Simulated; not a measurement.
**Bands by layer and vacuum level of monolayer T-SnS2**

Wanted: the bands by layer, the work function or ionisation potential, and valence spectra of monolayer T-SnS2.

Method: DFT, PBEsol, plane-wave PAW, default files, scalar-relativistic, in the first sound run; inputs show where later runs differ.

The database entry behind the starting cell differs from later determinations by our own check (c about 0.5 % short), so it need not match the best structure at ambient conditions.

### Step 1. Set-up

It takes space group P-3m1 (No. 164, trigonal). The conventional cell has a = 3.639 Å, b = 3.639 Å, c = 5.868 Å, α = 90.00°, β = 90.00°, γ = 120.00°. Sn has 6 S at 2.56 Å nearest. S has 3 Sn at 2.56 Å nearest. Farther neighbours and most contacts between anions are not listed.

### Step 2. The crystal that the slab is cut from

The crystal itself, as given and without relaxation, is the reference for what the surface changes.

File input.yaml:

```yaml
crystal:
  lattice:
    - [3.639, 0.0, 0.0]
    - [-1.8195, 3.1514664444, 0.0]
    - [0.0, 0.0, 5.868]
  atoms:
    - { symbol: Sn, position: [0.0, 0.0, 0.0] }
    - { symbol: S, position: [0.6666666667, 0.3333333333, 0.75] }
    - { symbol: S, position: [0.3333333333, 0.6666666667, 0.25] }
kpoints:
  mp_grid: { grid: [6, 6, 4] }
scf:
  occupations: { method: fermi_dirac, width: 0.02 }
  n_extra_bands: 4
hamiltonian:
  xc: pbesol
  pseudopotentials: { kind: paw }
output:
  forces: true
  stress: true
```

On the command line:

```sh
$ dft run input.yaml --threads 4 --pin off --max-ram 10240MiB --backend cpu --events-out ev --progress --plain --runs-dir out
```

Numbers of over 12 decimals in the logs are rounded to 6 here.

What it wrote:

```text
scf.n_extra_bands = 4 over 13 filled bands (N_el = 26.0): the run solves 17 bands
Engine: dft, x86_64-unknown-linux-gnu
Pseudopotentials: kind: paw
Pseudopotential: Sn, paw, valence charge 14, recommended cutoff 420 eV (normal), Sn.paw
Pseudopotential: S, paw, valence charge 6, recommended cutoff 420 eV (normal), S.paw
Functional definition: PBEsol
  exchange = pbesol_x
  correlation = pbesol_c
Crystal: 3 atoms, lattice volume = 67.295 Å³
Basis set: ecut = 420 eV, 1315 PW (Γ), exchange–correlation on 50×50×80 points (8 copies of the dense FFT grid, shifted against one another)
Bands: 17, of which v1, the nominal top of the filled ones, is band 13 counted from 1 (12 counted from 0)
Symmetry: 12 space group operations
Space group: P-3m1 (ITA 164), of the structure as read, at distance tolerance 4.1e-5 Å
k-points: 24 of 144
Non-local potential: Sn, projectors of the file, l = 0: 2, l = 1: 2, l = 2: 2, l = 3: 2
Non-local potential: S, projectors of the file, l = 0: 2, l = 1: 2, l = 2: 2
PAW form: soft (Blöchl's): semilocal exchange-correlation on the pseudo side does not see the compensation charge
PAW frozen core: Sn, regenerated for the run's functional, and the local potential with it (the file was generated under x = pbe(κ = 0.804, μ = 0.219515), c = pbe(β = 0.066725))
PAW frozen core: S, regenerated for the run's functional, and the local potential with it (the file was generated under x = pbe(κ = 0.804, μ = 0.219515), c = pbe(β = 0.066725))
PAW one-centre angular grid: Sn, 590 points (default); XC on 64 Gauss nodes
PAW one-centre angular grid: S, 110 points (default); XC on 64 Gauss nodes
Initial density: superposition of atomic densities (neutral atoms: chi_scale 0, normalization atom), corrected by the library's trained network
Initial wavefunctions: pseudopotential atomic-orbital guess
Functional: x = pbesol(κ = 0.804, μ = 0.123457), c = pbesol(β = 0.046)
SCF iter   1: F=—  HF=-7720.828932 eV  |F-HF|=—  |Δ(HF+E_count)|=         —  Δρ=4.77e-3  dr2=2.55e-2  ethr=1.77e-3  ⟨swp⟩=6.3  Hψ=2418  notcnv=0
preconditioner: auto → Resta (q_TF=auto, 2.328 Å⁻¹)  ε∞=3.1  [insulator: Δε(μ)=1.322 eV  Ē_g=16.022 eV  σ=0.020 eV  W_gap=1.00  n_scr=22 (ndim 8)  ℏωp=23.1 eV  f_vac=0.022  D(μ)=0.00/eV (n_scr^D=0)  ε∞_Penn≈3.1]
SCF iter   2: F=—  HF=-7720.820919 eV  |F-HF|=—  |Δ(HF+E_count)|=   8.01e-3  Δρ=1.78e-3  dr2=2.43e-3  ethr=9.83e-5  ⟨swp⟩=2.5  Hψ=762  notcnv=0
SCF iter   3: F=—  HF=-7720.820386 eV  |F-HF|=—  |Δ(HF+E_count)|=   5.34e-4  Δρ=4.79e-4  dr2=1.30e-4  ethr=9.34e-6  ⟨swp⟩=2.0  Hψ=816  notcnv=0
SCF iter   4: F=—  HF=-7720.820411 eV  |F-HF|=—  |Δ(HF+E_count)|=   2.51e-5  Δρ=1.88e-4  dr2=2.22e-5  ethr=5.01e-7  ⟨swp⟩=2.0  Hψ=681  notcnv=0
SCF iter   5: F=—  HF=-7720.820482 eV  |F-HF|=—  |Δ(HF+E_count)|=   7.16e-5  Δρ=2.63e-5  dr2=4.99e-7  ethr=8.55e-8  ⟨swp⟩=2.3  Hψ=548  notcnv=0
SCF iter   6: F=-7720.820483 eV  HF=-7720.820483 eV  |F-HF|=6.41e-8  |Δ(HF+E_count)|=   8.57e-7  Δρ=5.93e-6  dr2=2.35e-8  ethr=3.85e-10  ⟨swp⟩=5.0  Hψ=1520  notcnv=0
SCF 1 converged in 6 iterations: F = -7720.820483 eV  dr2 = 2.35e-8
  greatest PAW one-centre occupation: 0.994 electrons in one spin orbital (limit 2), on the Sn atom at site 0 (counted from 0), in its partial waves of l = 2
SCF converged after 6 iterations
Free energy (F): -7720.820483 eV
Harris-Foulkes:  -7720.820483 eV  (|F-HF|=6.41e-8)
Internal energy: -7720.820483 eV  (E = F + TS)
E sigma→0 (E₀):  -7720.820483 eV
Fermi energy:    7.253798 eV
--- Per-component energies (eV) ---
  E_band       = -117.888924
  E_kinetic    = 401.257741
  E_local      = -1581.106419  (includes V_loc(G=0)·N_el)
  E_nonlocal   = 29.188874
  E_hartree    = 838.428144
  E_xc         = -569.707860
  E_vxc        = -269.850749  (∫ρ·V_xc dr)
  E_paw        = -5239.631800  (= ΣΔE_a)
  E_vpaw       = -374.235616  (= ΣTr[D̂ρ^β])
  E_aug_tail   = 0.000002  (compensation charges beyond the density's cutoff)
  E_ewald      = -1599.657904
  E_core_change = 0.408738  (= ΣΔE_core)
  E_smearing   = -0.000000  (= −TS)
  E_closure    = -0.000000  (closes the sum)
  Σ components = -7720.820483   (vs F -7720.820483, Δ=0.00e0)
--- Forces (eV/Å), atoms counted from 1 ---
  atom   1  Sn     0.00000000    -0.00000000     0.00000000
  atom   2  S      0.00000000    -0.00000000    -0.09408716
  atom   3  S      0.00000000     0.00000000     0.09408716
  max |Σ_I F_I| component: 1.85e-17 eV/Å
--- Stress (GPa, compression-positive) ---
        1.181320       0.000000       0.000000
        0.000000       1.181320       0.000000
        0.000000       0.000000       1.219299
  P = ⅓ Tr σ = 1.1940 GPa (11.940 kbar)
```

Elapsed: 0.47 s, on 4 threads of Intel Xeon Platinum 8559C (Emerald Rapids), shared host; peak memory 0.41 GiB.

This step gave:

- free energy: -7720.8205 eV
- Fermi energy: 7.254 eV
- gap by band count: 1.371 eV
- symmetry operations: 12
- pressure: 1.194 GPa

The run ends at a pressure of 1.19 GPa, with forces up to 0.094 eV/Å.

### Step 3. Relaxing the atoms

System of this step: SnS2. The cell holds 3 atoms: 2 S and 1 Sn. Its edges and angles: a = 3.639 Å, b = 3.639 Å, c = 17.934 Å, α = 90.0°, β = 90.0°, γ = 120.0°. It derives from SnS2. How the cell was made: sheets cut from a layered crystal; 1 sheet. Regions: L1, 1 atom (1 S); L2, 1 atom (1 Sn); L3, 1 atom (1 S). Vacuum lies along c.

The cut or typed positions aren't at rest, and spectra shift with geometry, so the relaxation comes first. A dispersion term is on.

File input.yaml:

```yaml
crystal:
  lattice:
    - [3.639, 0.0, 0.0]
    - [-1.8195, 3.151466444, 0.0]
    - [0.0, 0.0, 17.934]
  atoms:
    - { symbol: S, position: [0.333333333, 0.666666667, 0.581799933] }
    - { symbol: Sn, position: [0.0, 0.0, 0.5] }
    - { symbol: S, position: [0.666666667, 0.333333333, 0.418200067] }
kpoints:
  mp_grid: { grid: [6, 6, 1] }
scf:
  occupations: { method: fermi_dirac, width: 0.02 }
  n_extra_bands: 8
hamiltonian:
  xc: pbesol
  pseudopotentials: { kind: paw }
  dispersion: d3bj
output:
  forces: true
  write_potential: true
  volumetric_format: []
relax:
  f_tol: 0.03
  max_steps: 45
```

What it wrote:

```text
[...]
Crystal: 3 atoms, lattice volume = 205.670 Å³
Basis set: ecut = 420 eV, 3923 PW (Γ), exchange–correlation on 50×50×240 points (8 copies of the dense FFT grid, shifted against one another)
Bands: 21, of which v1, the nominal top of the filled ones, is band 13 counted from 1 (12 counted from 0)
Symmetry: 12 space group operations
[...]
k-points: 7 of 36
[...]
SCF iter   1: F=—  HF=-7721.348806 eV  |F-HF|=—  |Δ(HF+E_count)|=         —  Δρ=2.86e-3  dr2=2.53e-2  ethr=1.77e-3  ⟨swp⟩=9.3  Hψ=1045  notcnv=0
[...]
SCF iter   6: F=-7721.340152 eV  HF=-7721.340151 eV  |F-HF|=1.82e-6  |Δ(HF+E_count)|=   9.37e-5  Δρ=1.38e-5  dr2=3.83e-7  ethr=5.93e-8  ⟨swp⟩=12.4  Hψ=1096  notcnv=0
SCF 1 converged in 6 iterations: F = -7721.340152 eV  dr2 = 3.83e-7
  Residual-converged pass: ⟨swp⟩=1.0  Hψ=175  notcnv=0  max |occ|·‖R‖ = 6.9e-9 eV (tolerance 1.0e-8 eV)  dr2=3.83e-7  dr2_onsite=3.20e-8  max |Δocc| = 2.6e-26
[...]
relax step   1: F+E_penalty+E_count = -7721.34015237 eV  Δ(F+E_penalty+E_count) = +0.000e0 eV  max|allowed force component| = 6.640e-2 eV/Å  Δτ_max = 0.0000 Å  (6 SCF iters, dr2 threshold 2.25e-5 eV, accepted)
[...]
iter 1 solved again at ethr=1.23e-6 eV; its pass at ethr=3.10e-3 eV (dr2=3.20e-4 eV) is discarded
[...]
SCF iter   5: F=-7721.340054 eV  HF=-7721.340054 eV  |F-HF|=1.77e-9  |Δ(HF+E_count)|=  6.48e-10  Δρ=7.22e-6  dr2=5.63e-8  ethr=3.85e-10  ⟨swp⟩=10.9  Hψ=912  notcnv=0
SCF 2 converged in 5 iterations: F = -7721.340054 eV  dr2 = 5.63e-8
relax step   2: F+E_penalty+E_count = -7721.34005439 eV  Δ(F+E_penalty+E_count) = +9.799e-5 eV  max|allowed force component| = 7.390e-2 eV/Å  Δτ_max = 0.0126 Å  (5 SCF iters, rejected (line search))
SCF iter   1: F=—  HF=-7721.340242 eV  |F-HF|=—  |Δ(HF+E_count)|=         —  Δρ=3.89e-4  dr2=3.59e-4  ethr=1.40e-5  ⟨swp⟩=4.4  Hψ=438  notcnv=0  defer=20
[...]
SCF iter   5: F=-7721.340152 eV  HF=-7721.340152 eV  |F-HF|=5.18e-9  |Δ(HF+E_count)|=   3.27e-8  Δρ=7.06e-6  dr2=5.35e-8  ethr=3.85e-10  ⟨swp⟩=10.9  Hψ=924  notcnv=0
SCF 3 converged in 5 iterations: F = -7721.340152 eV  dr2 = 5.35e-8
relax step   3: F+E_penalty+E_count = -7721.34015247 eV  Δ(F+E_penalty+E_count) = -9.671e-8 eV  max|allowed force component| = 6.646e-2 eV/Å  Δτ_max = 0.0000 Å  (5 SCF iters, accepted)
[...]
relax step   4: F+E_penalty+E_count = -7721.34005272 eV  Δ(F+E_penalty+E_count) = +9.975e-5 eV  max|allowed force component| = 7.403e-2 eV/Å  Δτ_max = 0.0126 Å  (5 SCF iters, rejected (line search))
SCF iter   1: F=—  HF=-7721.340530 eV  |F-HF|=—  |Δ(HF+E_count)|=         —  Δρ=2.06e-4  dr2=1.02e-4  ethr=3.98e-6  ⟨swp⟩=3.4  Hψ=396  notcnv=0  defer=20
[...]
SCF iter   5: F=-7721.340545 eV  HF=-7721.340545 eV  |F-HF|=1.46e-9  |Δ(HF+E_count)|=   6.66e-9  Δρ=3.66e-6  dr2=1.45e-8  ethr=3.85e-10  ⟨swp⟩=10.1  Hψ=875  notcnv=0
SCF 5 converged in 5 iterations: F = -7721.340545 eV  dr2 = 1.45e-8
relax step   5: F+E_penalty+E_count = -7721.34054527 eV  Δ(F+E_penalty+E_count) = -3.928e-4 eV  max|allowed force component| = 5.490e-4 eV/Å  Δτ_max = 0.0059 Å  (5 SCF iters, accepted)
NSCF: frozen V_eff on 7 k-points
the band table was solved once a step of the walk had ended and its energy, with any forces and stress, was formed, with the checks that follow a solve (1176 applications of the Hamiltonian). They found nothing against the state; the energy, forces and stress were not computed again (output.eigenvalues in the input reference)
SCF converged after 5 iterations
Free energy (F): -7721.340545 eV
[...]
Internal energy: -7721.340545 eV  (E = F + TS)
E sigma→0 (E₀):  -7721.340545 eV
Fermi energy:    -1.666265 eV
[...]
--- Forces (eV/Å), atoms counted from 1 ---
  atom   1  S     -0.00000000    -0.00000000     0.00054903
  atom   2  Sn    -0.00000000     0.00000000     0.00000000
  atom   3  S      0.00000000     0.00000000    -0.00054903
  max |Σ_I F_I| component: 2.59e-31 eV/Å
--- Band table (eV; the first three rows and the last of 7) ---
  k-point 0: bands = [... 9 lower, -2.9318, -2.9318, -2.5313, -2.5313, 0.0526, 1.3144, 2.9770, 2.9770, ... 4 higher]
  k-point 1: bands = [... 9 lower, -3.6081, -3.5614, -3.2114, -2.4434, 0.5704, 2.2042, 3.2050, 3.5874, ... 4 higher]
  k-point 2: bands = [... 9 lower, -4.5505, -4.4257, -2.9966, -2.6088, -0.3746, 2.4470, 3.6874, 4.1859, ... 4 higher]
  k-point 6: bands = [... 9 lower, -6.1227, -5.7088, -3.1307, -3.1307, 0.2580, 3.6714, 3.6714, 5.1563, ... 4 higher]
--- Relaxed structure (5 steps of the walk, 3 accepted, 0 SCFs on fresh bases) ---
  F+E_penalty+E_count = -7721.34054527 eV   max|allowed force component| = 5.490e-4 eV/Å
  atoms:
    - { symbol: S, position: [0.333333, 0.666667, 0.582128] }
    - { symbol: Sn, position: [0, 0.0, 0.5] }
    - { symbol: S, position: [0.666667, 0.333333, 0.417872] }
```

Run time: 1.8 s. Hardware: 4 threads; peak memory 0.52 GiB; 5.5 s of CPU time.

Relaxation path:

```
step  energy less that of the first step (eV)  largest force component (eV/Å)
   1                                   0.0000                          0.0664
   2                                   0.0001                          0.0739
   3                                   0.0000                          0.0665
   4                                   0.0001                          0.0740
   5                                  -0.0004                          0.0005
```

Relaxation steps 2, 4 were tried and not accepted.

Forces are held to the 12 operations that the run works with; a distortion that breaks them can't arise in this run.

Final coordinates:

```xyz
3
Lattice="3.6390 0.0000 0.0000 -1.8195 3.1515 0.0000 0.0000 0.0000 17.9340" Properties=species:S:1:pos:R:3
S     0.0000    2.1010   10.4399
Sn    0.0000    0.0000    8.9670
S     1.8195    1.0505    7.4941
```

A gap read on the k-mesh alone can miss the band edges.

Numbers from this step:

- free energy: -7721.3405 eV
- Fermi energy: -1.666 eV
- gap on the k-mesh: 1.540 eV
- ionisation potential, upper face: 6.749 eV
- upper vacuum level less the lowest empty level (Kohn–Sham affinity): 5.209 eV
- ionisation potential, lower face: 6.749 eV

### Step 4. Layer-resolved bands, DOS and potential

The main run: bands along the zone's path, the projected DOS and the planar potential.

File input.yaml:

```yaml
crystal:
  lattice:
    - [3.6389999998, 0.0, 0.0]
    - [-1.8194999999, 3.1514664442, 0.0]
    - [0.0, 0.0, 17.934]
  atoms:
    - { symbol: S, position: [0.3333333333, 0.6666666667, 0.5821277096] }
    - { symbol: Sn, position: [0.0, 0.0, 0.5] }
    - { symbol: S, position: [0.6666666667, 0.3333333333, 0.4178722904] }
kpoints:
  mp_grid: { grid: [12, 12, 1] }
scf:
  occupations: { method: fermi_dirac, width: 0.02 }
  n_extra_bands: 8
hamiltonian:
  xc: pbesol
  pseudopotentials: { kind: paw }
output:
  forces: true
  write_potential: true
  volumetric_format: []
  efg: { contact_densities: true }
  dos:
    projected: true
    de: 0.05
    e_range: [-30, 12]
    method: { smearing: { sigma: 0.12, scheme: gaussian } }
  eigenstates:
    kpoints:
      - [0.33333333, 0.33333333, 0.0]
      - [0.31666667, 0.31666667, 0.0]
      - [0.3, 0.3, 0.0]
      - [0.28333333, 0.28333333, 0.0]
      - [0.26666667, 0.26666667, 0.0]
      - [0.25, 0.25, 0.0]
      # [... 40 more points ...]
      - [0.36666667, 0.26666667, 0.0]
      - [0.35, 0.3, 0.0]
    e_range: [-8.0, 6.0]
    unfold:
      supercell_matrix: [[1, 0, 0], [0, 1, 0], [0, 0, 1]]
      layers:
        axis: 3
        edges: [0.194832, 0.438404, 0.466544, 0.533456, 0.561596, 0.805168]
```

What it wrote:

```text
[...]
Sn: output.efg is read without spin–orbit coupling, which moves field gradients at and beside such atoms by some per cent and up to a factor of two; PAW files take it under magnetization.noncollinear and magnetization.spin_orbit
[...]
Crystal: 3 atoms, lattice volume = 205.670 Å³
Basis set: ecut = 420 eV, 3923 PW (Γ), exchange–correlation on 50×50×240 points (8 copies of the dense FFT grid, shifted against one another)
Bands: 21, of which v1, the nominal top of the filled ones, is band 13 counted from 1 (12 counted from 0)
Symmetry: 12 space group operations
[...]
k-points: 19 of 144
[...]
SCF iter   1: F=—  HF=-7720.813748 eV  |F-HF|=—  |Δ(HF+E_count)|=         —  Δρ=2.99e-3  dr2=2.75e-2  ethr=1.77e-3  ⟨swp⟩=9.5  Hψ=2835  notcnv=0
[...]
SCF iter   7: F=-7720.805137 eV  HF=-7720.805137 eV  |F-HF|=7.94e-9  |Δ(HF+E_count)|=   1.56e-6  Δρ=2.03e-6  dr2=6.47e-9  ethr=3.85e-10  ⟨swp⟩=19.2  Hψ=3656  notcnv=0
SCF 1 converged in 7 iterations: F = -7720.805137 eV  dr2 = 6.47e-9
[...]
SCF converged after 7 iterations
Free energy (F): -7720.805137 eV
[...]
Internal energy: -7720.805137 eV  (E = F + TS)
E sigma→0 (E₀):  -7720.805137 eV
Fermi energy:    -1.665680 eV
[...]
--- Forces (eV/Å), atoms counted from 1 ---
  atom   1  S     -0.00000000     0.00000000     0.04198088
  atom   2  Sn    -0.00000000     0.00000000     0.00000000
  atom   3  S      0.00000000    -0.00000000    -0.04198088
  max |Σ_I F_I| component: 3.70e-17 eV/Å
--- PAW observables at the nuclei: V_zz in 10²¹ V/m², potentials from the cell's mean, atoms counted from 1 ---
  atom   1  S  V_zz =    -4.820780   η = 0.0000   by run symmetry: allowed
            electrostatic potential = -1624.168081 V   contact ρ = 19704.506337 e/Å³
  atom   2  Sn V_zz =    +0.453450   η = 0.0000   by run symmetry: allowed
            electrostatic potential = -8159.642834 V   contact ρ = 1234521.776072 e/Å³
  atom   3  S  V_zz =    -4.820780   η = 0.0000   by run symmetry: allowed
            electrostatic potential = -1624.168081 V   contact ρ = 19704.506337 e/Å³
--- Band table (eV; the first three rows and the last of 19) ---
  k-point 0: bands = [... 9 lower, -2.9355, -2.9355, -2.5352, -2.5352, 0.0502, 1.3126, 2.9753, 2.9753, ... 4 higher]
  k-point 1: bands = [... 9 lower, -3.3057, -3.1726, -2.8506, -2.4642, 0.3624, 1.7333, 2.8291, 3.1566, ... 4 higher]
  k-point 2: bands = [... 9 lower, -3.6115, -3.5649, -3.2146, -2.4474, 0.5678, 2.2023, 3.2030, 3.5855, ... 4 higher]
  k-point 18: bands = [... 9 lower, -6.1255, -5.7115, -3.1342, -3.1342, 0.2552, 3.6691, 3.6691, 5.1542, ... 4 higher]
```

Run time: 2.8 s. Hardware: 4 threads; peak memory 0.6 GiB; 8.8 s of CPU time.

Numbers from this step:

```yaml
free_energy: -7720.8051 eV
gap_on_the_k_mesh: 1.542 eV
zero_of_energy: valence-band maximum
share_of_occupied_states_in_no_projected_shell: 0.0058 of the occupied states in the window
ionisation_potential_upper_face: 6.753 eV
upper_vacuum_level_less_the_lowest_empty_level_kohn_sham_affinity: 5.211 eV
ionisation_potential_lower_face: 6.753 eV
```

A(k,E), total over k along the path and E. Zero: valence-band maximum.

Ten even steps from '_' (0.02 eV⁻¹) to '@' (3.92 eV⁻¹), each cell a mean:
```
**++==::::==++==----::......::--++==--------======::++******
______::::----++++--++******++==..________________::..______
________________::--..______..::------------------..________
____________________::::..::--..____________________________
______________________..::..________________________________
::::::::--------------..__..------::____________________..::
........______________::--::______..--::__________..--::....
______________________________________..::----::--::________
______________________________________________..____________
____________________________________________________________
____....::::....::==**######==------------------::..________
****==::::::++##%%****@@@@@@@@##==------========++**********
__..::----====--..--**::..::==++##==..______________________
______..--::____====__________::..--****==------::..________
____::--..__::++--______________::..__..::==========--::____
----::::--====..__________________::::____________..--::----
##**==------________________________..--..____________--**##
__......________________________________::----::------::..__
________________::--------------::__________________________
____________::--..______________..::--..____________________
________::::__________________________::::__________________
....----..________________________________::--------::::....
```
Columns: k along the path (Å⁻¹) from 0 to 2.72; rows upwards: E (eV) from -6.92 to 6.24.

A(k,E), top over k along the path and E. Zero: valence-band maximum.

Values in eV⁻¹, 12 rows by 16 columns, each cell a mean:
```
0.37 0.28 0.33 0.50 0.43 0.32 0.36 0.35 0.37 0.28 0.25 0.27 0.32 0.30 0.40 0.38
0.01 0.02 0.02 0.03 0.17 0.24 0.07 0.15 0.22 0.20 0.21 0.22 0.22 0.13 0.02 0.01
0.03 0.03 0.05 0.12 0.18 0.13 0.19 0.14 0.13 0.04 0.02 0.02 0.02 0.01 0.02 0.03
0.27 0.25 0.22 0.14 0.06 0.13 0.19 0.18 0.11 0.20 0.20 0.06 0.03 0.15 0.26 0.27
0.01 0.01 0.01 0.01 0.02 0.02 0.03 0.03 0.02 0.02 0.05 0.20 0.23 0.12 0.02 0.01
0.05 0.11 0.19 0.14 0.19 0.45 0.60 0.48 0.32 0.32 0.31 0.29 0.27 0.11 0.06 0.05
0.53 0.47 0.41 0.65 0.69 0.79 0.79 0.87 0.78 0.41 0.30 0.32 0.35 0.50 0.53 0.53
0.03 0.15 0.29 0.16 0.41 0.15 0.03 0.06 0.24 0.43 0.49 0.47 0.46 0.34 0.15 0.03
0.45 0.37 0.31 0.39 0.07 0.01 0.01 0.01 0.04 0.21 0.12 0.04 0.05 0.17 0.36 0.45
0.28 0.25 0.16 0.03 0.02 0.03 0.04 0.04 0.03 0.02 0.15 0.23 0.23 0.24 0.26 0.29
0.01 0.01 0.03 0.18 0.22 0.22 0.23 0.23 0.22 0.21 0.09 0.02 0.03 0.02 0.02 0.01
0.05 0.13 0.15 0.03 0.01 0.01 0.01 0.01 0.01 0.01 0.11 0.16 0.15 0.14 0.10 0.05
```
Columns: k along the path (Å⁻¹) from 0 to 2.72; rows upwards: E (eV) from -6.92 to 6.24.

(Part 1 of 3 ends here.)

[Logs are printed without paths, hosts, clocks, repeated set-up lines and the standing remarks that a program may print on its own settings, such as how far it seeks lower states.]

[Hosts, paths, dates, database ids (printed as entryN), source tags and the programs' standing remarks are cut or masked in the printed files.]

[Maps of the electrostatic potential energy from the program leave out the sawtooth potential of an applied field or a dipole correction, so their vacuum need not be flat; work functions include it.]
